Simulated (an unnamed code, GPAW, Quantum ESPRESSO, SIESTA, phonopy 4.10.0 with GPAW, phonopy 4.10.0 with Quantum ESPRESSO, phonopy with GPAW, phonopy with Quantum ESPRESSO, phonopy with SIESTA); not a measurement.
## ZrPbO3 (Pm-3m): zone-centre modes from displaced atoms

Is this structure of ZrPbO3 (Pm-3m) stable at the zone centre, and do the programs agree?

Program: Quantum ESPRESSO 7.5. Level of theory: DFT LDA, scalar-relativistic, plane waves, PseudoDojo norm-conserving pseudopotentials (first level). Results are calculated unless marked as measured.

This is a report of a sequence of runs, with most program output left out.

## 1. Set-up

The structure is cubic, space group Pm-3m (No. 221). Conventional cell: a = 4.209 Å, b = 4.209 Å, c = 4.209 Å, α = 90.00°, β = 90.00°, γ = 90.00°. Nearest to Zr lie 6 O at 2.10 Å. Pb has 12 O at 2.98 Å nearest. Nearest to O lie 2 Zr at 2.10 Å. Farther neighbours and most contacts between anions are not listed.

As a file:

```cif
data_structure
_symmetry_space_group_name_H-M 'P 1'
_symmetry_Int_Tables_number 1
_cell_length_a 4.2089
_cell_length_b 4.2089
_cell_length_c 4.2089
_cell_angle_alpha 90.000
_cell_angle_beta 90.000
_cell_angle_gamma 90.000
_cell_volume 74.56
loop_
_atom_site_label
_atom_site_type_symbol
_atom_site_fract_x
_atom_site_fract_y
_atom_site_fract_z
_atom_site_occupancy
Zr1 Zr 0.00000 0.00000 0.00000 1
Pb2 Pb 0.50000 0.50000 0.50000 1
O3 O 0.50000 0.00000 0.00000 1
O4 O 0.00000 0.00000 0.50000 1
O5 O 0.00000 0.50000 0.00000 1
```

## 2. A probe with smearing

A cheap run with smearing and empty bands tells whether the crystal has a gap, which sets the smearing width and the k meshes later on.

This step: DFT LDA, scalar-relativistic, plane waves, PAW; PAW set soft_1 (unnamed code).

The input, input.yaml:

```yaml
crystal:
  lattice:
    - [4.208933, 0.0, 0.0]
    - [0.0, 4.208933, 0.0]
    - [0.0, 0.0, 4.208933]
  atoms:
    - { symbol: Zr, position: [0.0, 0.0, 0.0] }
    - { symbol: Pb, position: [0.5, 0.5, 0.5] }
    - { symbol: O, position: [0.5, 0.0, 0.0] }
    - { symbol: O, position: [0.0, 0.0, 0.5] }
    - { symbol: O, position: [0.0, 0.5, 0.0] }
kpoints:
  mp_grid: { grid: [4, 4, 4] }
hamiltonian:
  xc: lda
  pseudopotentials: { kind: paw, paw: { folder: soft_1 }, xc_functional: pbe }
scf:
  occupations: { method: gaussian, width: 0.1 }
output:
  forces: true
  stress: true
  eigenvalues: true
```

Started as:

```
$ dft run input.yaml --threads 4 --pin off --max-ram 9216MiB --backend cpu --events-out ev --progress --plain --runs-dir out
```

Wall time 0.52 s (4 threads of Arm Neoverse V2, shared host); peak memory 0.33 GiB.

Worked out from the results:

| Property | Result |
| --- | --- |
| pressure | -11.16 GPa |
| gap on the k-mesh | 2.164 eV |
| volume per atom | 14.91 Å³ |

A gap of 2.2 eV opens on this mesh, so the crystal is taken as an insulator; the start stands at -11 GPa.

## 3. The level's own cell, Quantum ESPRESSO LDA

A level has its own equilibrium cell, which is sought here; levels that aren't relaxed below take the first one's cell. Plane waves with PseudoDojo NC potentials: the basis doesn't move with the atoms and converges with the cutoff.

This step: DFT LDA, scalar-relativistic, plane waves, PseudoDojo norm-conserving pseudopotentials (Quantum ESPRESSO 7.5).

The input, relax.py:

```python
import os
import numpy as np
from ase.io import read, write
from ase.calculators.espresso import Espresso, EspressoProfile
from ase.constraints import FixSymmetry
from ase.optimize import BFGS
from ase.filters import FrechetCellFilter

def calculator(label):
    return Espresso(profile=EspressoProfile(command='mpirun -n 4 pw.x -nk 4', pseudo_dir=os.path.abspath('pseudo')), directory=label,
                    pseudopotentials={'Zr': 'Zr.upf', 'Pb': 'Pb.upf', 'O': 'O.upf'}, kpts=(6, 6, 6),
                    input_data=dict(ecutwfc=88.0, ecutrho=352.0, occupations='smearing', smearing='gaussian', degauss=0.002, conv_thr=1e-10,
                                    mixing_beta=0.7, electron_maxstep=200, tprnfor=True, tstress=True, disk_io='none'))

atoms = read('POSCAR')
atoms.set_constraint(FixSymmetry(atoms, symprec=1e-3))
atoms.calc = calculator('relax')
opt = BFGS(FrechetCellFilter(atoms), trajectory='relax.traj')
if not opt.run(fmax=0.002, steps=80):
    raise RuntimeError('relaxation not converged')
print('cell', atoms.cell.cellpar().round(4), 'volume per atom', round(atoms.get_volume() / len(atoms), 4))
```

The input, POSCAR:

```
Zr Pb O 
 1.0000000000000000
     4.2089330000000000    0.0000000000000000    0.0000000000000000
     0.0000000000000000    4.2089330000000000    0.0000000000000000
     0.0000000000000000    0.0000000000000000    4.2089330000000000
 Zr  Pb  O  
   1   1   3
Direct
  0.0000000000000000  0.0000000000000000  0.0000000000000000
  0.5000000000000000  0.5000000000000000  0.5000000000000000
  0.5000000000000000  0.0000000000000000  0.0000000000000000
  0.0000000000000000  0.0000000000000000  0.5000000000000000
  0.0000000000000000  0.5000000000000000  0.0000000000000000
```

Started as:

```
$ python relax.py
```

Step by step:

```csv
step,energy less that of the first step (eV),volume (Å³)
1,0.0000,74.56
2,-0.0446,73.89
3,-0.1957,68.89
4,-0.1972,69.34
5,-0.1972,69.31
```

| conventional cell, symmetrised | before | after | change |
| --- | --- | --- | --- |
| a (Å) | 4.209 | 4.108 | -2.4 % |
| b (Å) | 4.209 | 4.108 | -2.4 % |
| c (Å) | 4.209 | 4.108 | -2.4 % |
| volume (Å³/atom) | 14.91 | 13.86 | -7.0 % |

The relaxed structure:

```
CELL_PARAMETERS angstrom
4.10773 0.00000 0.00000
0.00000 4.10773 0.00000
0.00000 0.00000 4.10773
ATOMIC_POSITIONS crystal
Zr 0.00000 0.00000 0.00000
Pb 0.50000 0.50000 0.50000
O 0.50000 0.00000 0.00000
O 0.00000 0.00000 0.50000
O 0.00000 0.50000 0.00000
```

Worked out from the results:

```
volume per atom : 13.86 Å³
```

The cutoff is raised for this step, since the stress converges more slowly than the forces and a low one would shrink the cell.

## 4. Displaced cells, Quantum ESPRESSO LDA (own cell)

At the zone centre all cells move alike, so single atoms of the unit cell are moved, by 0.01 Å along the few directions that symmetry leaves unlike.

The input, forces.py:

```python
import os
import numpy as np
from ase.io import read, write
from ase.calculators.espresso import Espresso, EspressoProfile
from glob import glob

def calculator(label):
    return Espresso(profile=EspressoProfile(command='mpirun -n 4 pw.x -nk 4', pseudo_dir=os.path.abspath('pseudo')), directory=label,
                    pseudopotentials={'Zr': 'Zr.upf', 'Pb': 'Pb.upf', 'O': 'O.upf'}, kpts=(6, 6, 6),
                    input_data=dict(ecutwfc=72.0, ecutrho=288.0, occupations='smearing', smearing='gaussian', degauss=0.002, conv_thr=1e-10,
                                    mixing_beta=0.7, electron_maxstep=200, tprnfor=True, tstress=False, disk_io='none'))

forces = []
for name in sorted(glob('POSCAR-*')):
    atoms = read(name, format='vasp')
    atoms.calc = calculator(name.replace('POSCAR', 'disp'))
    forces.append(atoms.get_forces())
    print(name, 'energy', round(atoms.get_potential_energy(), 6), 'eV  largest force', round(float(abs(forces[-1]).max()), 5), 'eV/A', flush=True)
np.save('forces.npy', np.array(forces))
```

The input, POSCAR:

```
Zr Pb O 
 1.0000000000000000
     4.1077344000000009    0.0000000000000000    0.0000000000000000
     0.0000000000000000    4.1077344000000009    0.0000000000000000
     0.0000000000000000    0.0000000000000000    4.1077344000000009
 Zr  Pb  O  
   1   1   3
Direct
  0.0000000000000000  0.0000000000000000  0.0000000000000000
  0.5000000000000000  0.5000000000000000  0.5000000000000000
  0.5000000000000000  0.0000000000000000  0.0000000000000000
  0.0000000000000000  0.0000000000000000  0.5000000000000000
  0.0000000000000000  0.5000000000000000  0.0000000000000000
```

The input, displace.py:

```python
import phonopy
from phonopy.interface.calculator import read_crystal_structure, write_supercells_with_displacements

cell, info = read_crystal_structure('POSCAR', interface_mode='vasp')
ph = phonopy.Phonopy(cell, supercell_matrix=[1, 1, 1], primitive_matrix='P')
ph.generate_displacements(distance=0.01)
write_supercells_with_displacements('vasp', ph.supercell, ph.supercells_with_displacements)
ph.save('phonopy_disp.yaml')
print(len(ph.supercells_with_displacements), 'displaced supercells of', len(ph.supercell), 'atoms')
```

Started as:

```
$ python displace.py
$ python forces.py
```

The largest force components lie between 0.025 and 0.12 eV/Å.

## 5. From forces to phonons, Quantum ESPRESSO LDA (own cell)

Forces over shifts give the constants, symmetry fills in the rest, and the drift of the forces is removed so that the acoustic modes vanish at Γ.

The input, phonons.py:

```python
import numpy as np
import phonopy

ph = phonopy.load('phonopy_disp.yaml', produce_fc=False, is_nac=False)
f = np.load('forces.npy')
ph.forces = f - f.mean(axis=1, keepdims=True)
ph.produce_force_constants()
ph.symmetrize_force_constants()
ph.run_qpoints([[0, 0, 0]])
print('THz', np.round(ph.qpoints.frequencies[0], 3))
ph.set_irreps([0, 0, 0], degeneracy_tolerance=0.05)
ph.show_irreps()
```

Started as:

```
$ python phonons.py
```

Worked out from the results:

```
highest optical zone-centre mode (no LO-TO term) : 578.1 cm⁻¹
lowest optical zone-centre mode                  : -141.7 cm⁻¹
```

No LO-TO term; unit eigenvectors of the mass-weighted matrix. The modes at Γ (shares of kinetic energy by element, %) (negative means imaginary):

```
mode  frequency (cm⁻¹)  symmetry  Zr %  Pb %  O %
   1            -141.7       T1u     2    24   74
   2            -141.7       T1u     2    24   74
   3            -141.7       T1u     2    24   74
   4               0.0       T1u    26    60   14
   5               0.0       T1u    26    60   14
   6               0.0       T1u    26    60   14
   7              27.8       T2u     0     0  100
   8              27.8       T2u     0     0  100
   9              27.8       T2u     0     0  100
  10             153.1       T1u    67    16   17
  11             153.1       T1u    67    16   17
  12             153.1       T1u    67    16   17
  13             578.1       T1u     5     0   95
  14             578.1       T1u     5     0   95
  15             578.1       T1u     5     0   95
```

Displacements in mode 3 (-141.7 cm⁻¹), the largest set to 1:
```
Zr1  0.00  0.00  0.11
Pb2  0.00  0.00 -0.23
O3   0.00  0.00  1.00
O4   0.00  0.00  0.42
O5   0.00  0.00  1.00
```

Displacements in mode 15 (578.1 cm⁻¹), the largest set to 1:
```
Zr1  0.00  0.00 -0.10
Pb2  0.00  0.00  0.00
O3   0.00 -0.01 -0.19
O4   0.00 -0.01  1.00
O5   0.00  0.03 -0.19
```

The lowest optical mode at Γ is imaginary, 142i cm⁻¹.

## 6. Relaxing the cell, GPAW LDA

A level has its own equilibrium cell, which is sought here; levels that aren't relaxed below take the first one's cell. Plane waves don't move with the atoms and converge with the cutoff; the PAW setups add fixed atomic parts.

This step: DFT LDA, scalar-relativistic, plane waves, GPAW PAW setups (GPAW 26.7.0).

The input, relax.py:

```python
import os
import numpy as np
from ase.io import read, write
from gpaw import GPAW, PW, FermiDirac
from ase.constraints import FixSymmetry
from ase.optimize import BFGS
from ase.filters import FrechetCellFilter

def calculator(label):
    return GPAW(mode=PW(850), xc='LDA', kpts={'size': (6, 6, 6), 'gamma': True}, occupations=FermiDirac(0.01),
                convergence={'forces': 1e-4, 'density': 1e-7}, maxiter=200, txt=label + '.txt')

atoms = read('POSCAR')
atoms.set_constraint(FixSymmetry(atoms, symprec=1e-3))
atoms.calc = calculator('relax')
opt = BFGS(FrechetCellFilter(atoms), trajectory='relax.traj')
if not opt.run(fmax=0.002, steps=80):
    raise RuntimeError('relaxation not converged')
print('cell', atoms.cell.cellpar().round(4), 'volume per atom', round(atoms.get_volume() / len(atoms), 4))
```

POSCAR is that of step 4.

Started as:

```
$ mpirun -n 4 gpaw python relax.py
```

The steps of the relaxation:

```csv
step,energy less that of the first step (eV),volume (Å³)
1,0.0000,69.31
2,-0.0008,69.23
3,-0.0033,68.65
```

| conventional cell, symmetrised | before | after | change |
| --- | --- | --- | --- |
| a (Å) | 4.108 | 4.095 | -0.3 % |
| b (Å) | 4.108 | 4.095 | -0.3 % |
| c (Å) | 4.108 | 4.095 | -0.3 % |
| volume (Å³/atom) | 13.86 | 13.73 | -1.0 % |

The relaxed structure:

```
Zr Pb O
1.0
     4.09465    0.00000    0.00000
     0.00000    4.09465    0.00000
     0.00000    0.00000    4.09465
Zr Pb O
1 1 3
Direct
  0.00000 0.00000 0.00000
  0.50000 0.50000 0.50000
  0.50000 0.00000 0.00000
  0.00000 0.00000 0.50000
  0.00000 0.50000 0.00000
```

Numbers from this step:

```yaml
volume_per_atom: 13.73 Å³
```

Its volume is 1.0 % below that of the first level. The cutoff is raised for this step, since the stress converges more slowly than the forces and a low one would shrink the cell.

## 7. Forces on displaced atoms, GPAW LDA (own cell)

The input, forces.py:

```python
import os
import numpy as np
from ase.io import read, write
from gpaw import GPAW, PW, FermiDirac
from glob import glob
from ase.parallel import parprint, world

def calculator(label):
    return GPAW(mode=PW(650), xc='LDA', kpts={'size': (6, 6, 6), 'gamma': True}, occupations=FermiDirac(0.01),
                convergence={'forces': 1e-4, 'density': 1e-7}, maxiter=200, txt=label + '.txt')

forces = []
for name in sorted(glob('POSCAR-*')):
    atoms = read(name, format='vasp')
    atoms.calc = calculator(name.replace('POSCAR', 'disp'))
    forces.append(atoms.get_forces())
    parprint(name, 'energy', round(atoms.get_potential_energy(), 6), 'eV  largest force', round(float(abs(forces[-1]).max()), 5), 'eV/A', flush=True)
if world.rank == 0:
    np.save('forces.npy', np.array(forces))
```

The input, POSCAR:

```
Zr Pb O 
 1.0000000000000000
     4.0946526999999975    0.0000000000000000    0.0000000000000000
     0.0000000000000000    4.0946526999999975    0.0000000000000000
     0.0000000000000000    0.0000000000000000    4.0946526999999975
 Zr  Pb  O  
   1   1   3
Direct
  0.0000000000000000  0.0000000000000000  0.0000000000000000
  0.5000000000000000  0.5000000000000000  0.5000000000000000
  0.5000000000000000  0.0000000000000000  0.0000000000000000
  0.0000000000000000  0.0000000000000000  0.5000000000000000
  0.0000000000000000  0.5000000000000000  0.0000000000000000
```

displace.py is that of step 4.

Started as:

```
$ python displace.py
$ mpirun -n 4 gpaw python forces.py
```

Worked out from the results:

```yaml
net_force_left_over_by_displaced_cell: 0, 0, 6.00e-5 eV/Å
```

The largest force components lie between 0.026 and 0.11 eV/Å. The forces are taken at 650 eV, well under the cutoff of the relaxation, so they carry a larger basis error.

## 8. From forces to phonons, GPAW LDA (own cell)

phonons.py is that of step 5.

Started as:

```
$ python phonons.py
```

Numbers from this step:

```
highest optical zone-centre mode (no LO-TO term) : 555.3 cm⁻¹
lowest optical zone-centre mode                  : -147.4 cm⁻¹
```

No LO-TO term; unit eigenvectors of the mass-weighted matrix. The modes at Γ (shares of kinetic energy by element, %) (negative means imaginary):

```csv
mode,frequency (cm⁻¹),symmetry,Zr %,Pb %,O %
1,-147.4,T1u,1,23,76
2,-147.4,T1u,1,23,76
3,-147.4,T1u,1,23,76
4,0.0,T1u,26,60,14
5,0.0,T1u,26,60,14
6,0.0,T1u,26,60,14
7,18.8,T2u,0,0,100
8,18.8,T2u,0,0,100
9,18.8,T2u,0,0,100
10,147.9,T1u,68,17,15
11,147.9,T1u,68,17,15
12,147.9,T1u,68,17,15
13,555.3,T1u,4,0,96
14,555.3,T1u,4,0,96
15,555.3,T1u,4,0,96
```

Displacements in mode 1 (-147.4 cm⁻¹), the largest set to 1:
```
Zr1  0.00  0.07  0.08
Pb2  0.00 -0.19 -0.22
O3   0.00  0.86  1.00
O4   0.00  0.86  0.43
O5   0.00  0.37  1.00
```

Displacements in mode 8 (18.8 cm⁻¹), the largest set to 1:
```
Zr1  0.00  0.00  0.00
Pb2  0.00  0.00  0.00
O3   0.00  0.98  1.00
O4  -0.01 -0.98  0.00
O5   0.01  0.00 -1.00
```

The highest optical mode goes from 578 cm⁻¹ in the first level to 555 cm⁻¹, in a cell 1.0 % smaller.

## 9. Side by side: Quantum ESPRESSO LDA PseudoDojo 72 (own cell) and GPAW LDA 650 (own cell)

Both runs label their modes, so like is set beside like.

Numbers from this step:

```yaml
root_mean_square_difference: 12.86 cm⁻¹
largest_difference: 22.82 cm⁻¹
```

Optical modes, paired by symmetry label. Frequencies side by side, by row:

```csv
q (reciprocal lattice),mode,Quantum ESPRESSO LDA PseudoDojo 72 (own cell) (cm⁻¹),GPAW LDA 650 (own cell) (cm⁻¹)
0 0 0,1,-141.7,-147.4
0 0 0,2,-141.7,-147.4
0 0 0,3,-141.7,-147.4
0 0 0,7,27.84,18.75
0 0 0,8,27.84,18.75
0 0 0,9,27.84,18.75
0 0 0,10,153.1,147.9
0 0 0,11,153.1,147.9
0 0 0,12,153.1,147.9
0 0 0,13,578.1,555.3
0 0 0,14,578.1,555.3
0 0 0,15,578.1,555.3
```

The largest difference on the solved modes is 22.8 cm⁻¹, 3.9 % of the first level's highest frequency, on a mode that goes from 578 to 555 cm⁻¹.

[end of part 1 of 2]

[Host names and launcher messages were left out of these logs when they were recorded.]

[Logs are printed without paths, hosts, clocks, repeated set-up lines and the standing remarks that a program may print on its own settings, such as how far it seeks lower states.]

[Hosts, paths, dates, database ids (printed as entryN), source tags and the programs' standing remarks are cut or masked in the printed files.]
